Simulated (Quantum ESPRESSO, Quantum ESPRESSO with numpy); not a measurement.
# Strain and the band edges of MgS, part 2 of 2

Aim: how do the band edges of MgS move and split under small strains? The cell was relaxed beforehand at this level; its volume lies 3.6 % under that of the starting entry.

Quantum ESPRESSO 7.5; DFT LDA, scalar-relativistic, plane waves, GBRV ultrasoft pseudopotentials.

So far. Step 2 (Ground state): At this level the gap is 3.35 eV on the k-mesh of the self-consistent run, which can miss the band edges. Step 3 (Curvature at the band edges): The refined gap is 3.349 eV, within a few meV of the value on the ground-state mesh.

### 14. Ground state of the strained cell: along z, -1 %

The cell differs from the one that the last finished run ended in (c 6.420 → 6.293 Å).

File relax.in:

```
 &control
    calculation='relax',
    prefix='x',
    outdir='./tmp',
    pseudo_dir='./pseudo',
    tprnfor=.true.,
    tstress=.true.,
    forc_conv_thr=1.5d-04,
    etot_conv_thr=1.0d-06,
    nstep=40,
 /
 &system
    ibrav=0,
    nat=4,
    ntyp=2,
    ecutwfc=45.0,
    ecutrho=270.0,
    occupations='fixed',
    nbnd=18,
 /
 &electrons
    conv_thr=1.0d-10,
    mixing_beta=0.7,
    electron_maxstep=100,
 /
 &ions
 /
ATOMIC_SPECIES
 Mg     24.3050  Mg.upf
 S      32.0600  S.upf
CELL_PARAMETERS angstrom
     3.984064570    0.000000000    0.000000000
    -1.992032285    3.450301127    0.000000000
     0.000000000    0.000000000    6.292727951
ATOMIC_POSITIONS crystal
 Mg     0.666666667   0.333333333   0.496539184
 Mg     0.333333333   0.666666667   0.996539184
 S      0.333333333   0.666666667   0.378459815
 S      0.666666667   0.333333333   0.878459816
K_POINTS automatic
 6 6 4 0 0 0
```

Started as:

```
$ OMP_NUM_THREADS=1 mpirun -n 4 pw.x -nk 4 -in relax.in > relax.out
```

Elapsed: 44 s, on 4 MPI ranks of Arm Neoverse V1, shared host; peak memory 0.2 GiB.

The relaxation ends 0.4 meV an atom lower, with a largest force of 1.9e-4 eV/Å.

### 15. Strained cell: along z, -1 %

File bands.in:

```
 &control
  verbosity = 'high'
    calculation='bands',
    prefix='x',
    outdir='./tmp',
    pseudo_dir='./pseudo',
 /
 &system
  nbnd = 23
    ibrav=0,
    nat=4,
    ntyp=2,
    ecutwfc=45.0,
    ecutrho=270.0,
    occupations='fixed',
 /
 &electrons
  diago_full_acc = .true.
  diago_thr_init = 1.0d-9
    conv_thr=1.0d-10,
    mixing_beta=0.7,
    electron_maxstep=100,
 /
 ATOMIC_SPECIES
 Mg     24.3050  Mg.upf
 S      32.0600  S.upf
CELL_PARAMETERS angstrom
     3.984064570    0.000000000    0.000000000
    -1.992032285    3.450301127    0.000000000
     0.000000000    0.000000000    6.292727951
ATOMIC_POSITIONS crystal
 Mg     0.666666667   0.333333333   0.495280688
 Mg     0.333333333   0.666666667   0.995280688
 S      0.333333333   0.666666667   0.379718311
 S      0.666666667   0.333333333   0.879718312
K_POINTS crystal
 2
   0.000000000  0.000000000  0.000000000 1
   0.000000000  0.000000000  0.000000000 1
```

Started as:

```
$ OMP_NUM_THREADS=1 mpirun -n 4 pw.x -nk 4 -in bands.in > bands.out
```

Wall time 2.2 s (4 MPI ranks); peak memory 0.2 GiB.

From the highest filled level of the list; bands 1 to 16 are filled. Levels at the listed points:

```
k1  k2  k3  band 14 (eV)  band 15 (eV)  band 16 (eV)  band 17 (eV)  band 18 (eV)  band 19 (eV)
 0   0   0       -0.2078       -0.2078             0         3.357         4.498         7.286
 0   0   0       -0.2078       -0.2078             0         3.357         4.498         7.286
```

### 16. Deformation potentials

Levels of different cells share no zero. Differences between bands need none; single edges are taken against the potential at the nuclei and a deep semicore band.

This step: DFT LDA, scalar-relativistic, plane waves, GBRV ultrasoft pseudopotentials (Quantum ESPRESSO with numpy post-processing).

Numbers from this step:

```yaml
modulus_for_uniform_scaling_voigt: 61.8 GPa
conduction_volume_potential: -2.397 eV, from the deepest semicore band
valence_volume_potential: 2.6 eV, from the deepest semicore band
longitudinal_constants: 89.7, 89.7, 81.8 GPa, along x, y and z of the run's Cartesian frame, ions relaxed
effective_acoustic_potentials: 2.6, 3.74 eV, electrons and holes, as the scattering model takes them: the volume part, with a shear part where a uniaxial potential or b and d were obtained; below cubic symmetry the r.m.s. over the strain directions that were run, each counted once
bulk_modulus: 61.5 GPa
volume_deformation_potential_of_the_gap: -4.997 eV, dE_gap/dlnV
pressure_coefficient_of_the_gap: 74.7 meV/GPa
```

Central differences at +-0.01; hydro per unit volume strain; mean over a degenerate set; potential at the nuclei: smooth potential under a Gaussian of 0.2 Å, mean over atoms; neither reference gives absolute potentials. Deformation, by row:

```
strain        band  point  kx (Å⁻¹)  ky (Å⁻¹)  kz (Å⁻¹)  dE/d(strain), from the electrostatic potential at the nuclei (eV)  the same from the deepest semicore band (eV)  lowest branch less the mean (eV)  highest branch less the mean (eV)
 hydro  conduction      Γ         0         0         0                                                             -3.331                                        -2.397                                 -                                  -
 hydro     valence      Γ         0         0         0                                                              1.667                                           2.6                                 -                                  -
    xx  conduction      Γ         0         0         0                                                             -3.109                                        -2.082                                 -                                  -
    xx     valence      Γ         0         0         0                                                              3.859                                         4.885                                 -                                  -
    zz  conduction      Γ         0         0         0                                                             -3.769                                        -3.022                                 -                                  -
    zz     valence      Γ         0         0         0                                                             -2.775                                        -2.028                                 -                                  -
```

One per cent more volume, by uniform scaling, moves the gap of 3.35 eV by -50 meV.

### 17. Outcome

```
modulus for uniform scaling (Voigt)     : 61.8 GPa
conduction volume potential             : -2.397 eV, from the deepest semicore band
valence volume potential                : 2.6 eV, from the deepest semicore band
longitudinal constants                  : 89.7, 89.7, 81.8 GPa, along x, y and z of the run's Cartesian frame, ions relaxed
effective acoustic potentials           : 2.6, 3.74 eV, electrons and holes, as the scattering model takes them: the volume part, with a shear part where a uniaxial potential or b and d were obtained; below cubic symmetry the r.m.s. over the strain directions that were run, each counted once
bulk modulus                            : 61.5 GPa
volume deformation potential of the gap : -4.997 eV, dE_gap/dlnV
pressure coefficient of the gap         : 74.7 meV/GPa
```

In words: The gap changes by -5.00 eV per unit of uniform volume strain, and by 75 meV per GPa of hydrostatic pressure. Uniform shrinking of the cell opens the gap. Pressure strains the axes unevenly, so the pressure coefficient follows from the strain along each axis and is not the volume potential over the bulk modulus. Differences between bands need no reference. Shifts of a single edge depend on the reference, and neither one used here is absolute. Below cubic symmetry pressure strains the axes unequally, so the pressure coefficient is built from the potentials along the axes and differs from −a/B.

[Launcher and loader lines and one remark on files are left out of these logs.]

[Logs are printed without paths, hosts, clocks, repeated set-up lines and the standing remarks that a program may print on its own settings, such as how far it seeks lower states.]

[Hosts, paths, dates, database ids (printed as entryN), source tags and the programs' standing remarks are cut or masked in the printed files.]
